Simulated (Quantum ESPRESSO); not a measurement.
```xyz
2
Lattice="2.828 0.000 0.000 0.000 2.828 0.000 0.000 0.000 2.828" Properties=species:S:1:pos:R:3 pbc="T T T" subject="AlNi (Pm-3m): coupling and resistivity with EPW" method="DFT LDA, scalar-relativistic, plane waves, PseudoDojo 0.4.1 norm-conserving pseudopotentials" program="Quantum ESPRESSO 7.5" settings_of_one_run="cutoff 1333.4 eV, cold occupations, smearing width 0.2721 eV, n Wannier 13, projections Al: s;p, Ni: s;p;d, frozen window top 2.5 eV over the Fermi level, coarse k mesh 9×9×9, 3×3×3 q-mesh, 9×9×9 k-mesh, fine q mesh 13×13×13, fine mesh 26×26×26, delta width 0 eV; 0 is adaptive, window 0.32 eV, temperatures (150, 200, 273, 300, 400, 500) K" cost="10 runs, 75 min in all on 8 MPI ranks of Arm Neoverse V1, shared host (the runs of this entry)" notes="This run has no spin polarisation, although Ni can carry a moment. The last refinement of the mesh moved the resistivity by 24 %, so it is not converged, and no rank of the meshes against a measured value means much. Between 150 and 500 K the resistivity rises by a factor of 3.03, against 3.33 for a straight line through the origin; phonon scattering should fall faster than that line on cooling, so the temperature dependence is not converged. The q mesh of ph.x (3×3×3), the k mesh and smearing of the ground state (9×9×9) and EPW’s coarse k mesh (9×9×9) were not varied. Only scattering by harmonic phonons counts; impurities, grain boundaries and thermal expansion are left out, and μ* is typed." wannier_functions_band_error="13 functions; 7 meV r.m.s." coupling_constant_lambda_fine_k_16x16x16_q_8x8x8_width_0p15_ev_window_0p61_ev="0.273" omega_log="22.2 meV" tc_at_mu_star_0p13_allen_dynes="0.0039 K" resistivity_at_300_k_20x20x20="5.28 μΩ cm" resistivity_at_300_k_26x26x26="6.53 μΩ cm"
Al    0.000    0.000    0.000
Ni    1.414    1.414    1.414
```

[The logs of pw.x and epw.x are selected lines.]

[Logs are printed without paths, hosts, clocks, repeated set-up lines and the standing remarks that a program may print on its own settings, such as how far it seeks lower states.]

[Hosts, paths, dates, database ids (printed as entryN), source tags and the programs' standing remarks are cut or masked in the printed files.]
